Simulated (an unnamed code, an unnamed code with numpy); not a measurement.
# C (Diamond): pressure against V/V0, fitted and tested on a withheld row

System: C (Diamond), 2 C in the cell, space group Fd-3m. Cell as run: a = 2.518, b = 2.518, c = 2.518 Å, angles 60.0, 60.0, 60.0°, 2 atoms. From the study “C (Diamond): band edges against volume”.

Method: DFT r2SCAN, scalar-relativistic, plane waves, PAW; PAW set soft_1 (unnamed code). Settings shared by all rows: cutoff 500 eV, 8×8×8 k-mesh. A parabola through the 5 volumes nearest rest with the conduction minimum at Γ–X gives dE_g/dlnV = -2.36 eV at V/V0 = 1, and the pressures give a bulk modulus of 451 GPa there, so the gap moves by 5 meV/GPa. Semilocal functionals usually give gaps that are too small, and light masses that are too light along with them. Without spin–orbit coupling the valence top is threefold; the coupling would split off one band and change the heavy-hole masses.

Symmetry fixes shape and sites; hole masses are thermal values and scatter by a few per cent.

Results; the value marked ? is withheld:

```csv
V/V0,pressure (GPa)
0.88,?
0.91,50.37
0.94,31.16
0.96,19.79
0.98,9.43
1,0.00
1.02,-8.59
1.04,-16.41
1.06,-23.54
```

Fit the rows given and predict the pressure at V/V0 = 0.88.

**Law.** The bulk modulus is B = −dP/d ln V, and it changes with volume, so the pressure is fitted as a parabola in u = ln(V/0.98). In symbols, P = c0 + c1 u + c2 u², with pressure in GPa.

**Fit.** Least squares on 8 rows gives c0 = 9.4389, c1 = -487.197 and c2 = 866.124.

| V/V0 | u | computed | fit | computed − fit |
| --- | --- | --- | --- | --- |
| 0.91 | -0.074108 | 50.37 | 50.301 | 0.069 |
| 0.94 | -0.041673 | 31.16 | 31.246 | -0.086 |
| 0.96 | -0.020619 | 19.79 | 19.853 | -0.063 |
| 0.98 | 0 | 9.43 | 9.439 | -0.009 |
| 1 | 0.020203 | 0.00 | -0.050 | 0.050 |
| 1.02 | 0.040005 | -8.59 | -8.665 | 0.075 |
| 1.04 | 0.059423 | -16.41 | -16.454 | 0.044 |
| 1.06 | 0.078472 | -23.54 | -23.459 | -0.081 |

At V = 0.98, where u = 0, the slope gives B = −dP/d ln V = 487 GPa. The fit crosses zero pressure at u = 0.0201, V = 0.9999.

**Prediction.** At V/V0 = 0.88, u = -0.10763, so the law predicts 71.910 GPa. The computed value is 72.51 GPa, 0.600 above the prediction (0.8 % of it). The row lies beyond the fitted rows, so this is an extrapolation. The miss is 9.4 times the rms residual of the fit, 0.064.

Measured cost of this study's runs, whether or not they are used above (unnamed code, r2SCAN, C, 2 atoms, k-mesh 8×8×8, cutoff 500 eV), all on 4 threads of Arm Neoverse V2, shared host:

| run | dense mesh | runs | wall time |
| --- | --- | --- | --- |
| SCF | – | 10 | 0.31 to 0.34 s each |
| cell relaxation | – | 2 | 0.56 to 0.91 s each |
| SCF, dense-mesh levels and bands, from a saved state | 16×16×16 | 9 | 0.57 to 0.61 s each |
| SCF and states at listed k-points, from a saved state | – | 21 | 0.33 to 0.48 s each |

Each time is that of one step. Some steps read the files of earlier runs, which need not all be listed here.

[Launcher and loader lines and one remark on files are left out of these logs.]

[Logs are printed without paths, hosts, clocks, repeated set-up lines and the standing remarks that a program may print on its own settings, such as how far it seeks lower states.]

[Hosts, paths, dates, database ids (printed as entryN), source tags and the programs' standing remarks are cut or masked in the printed files.]
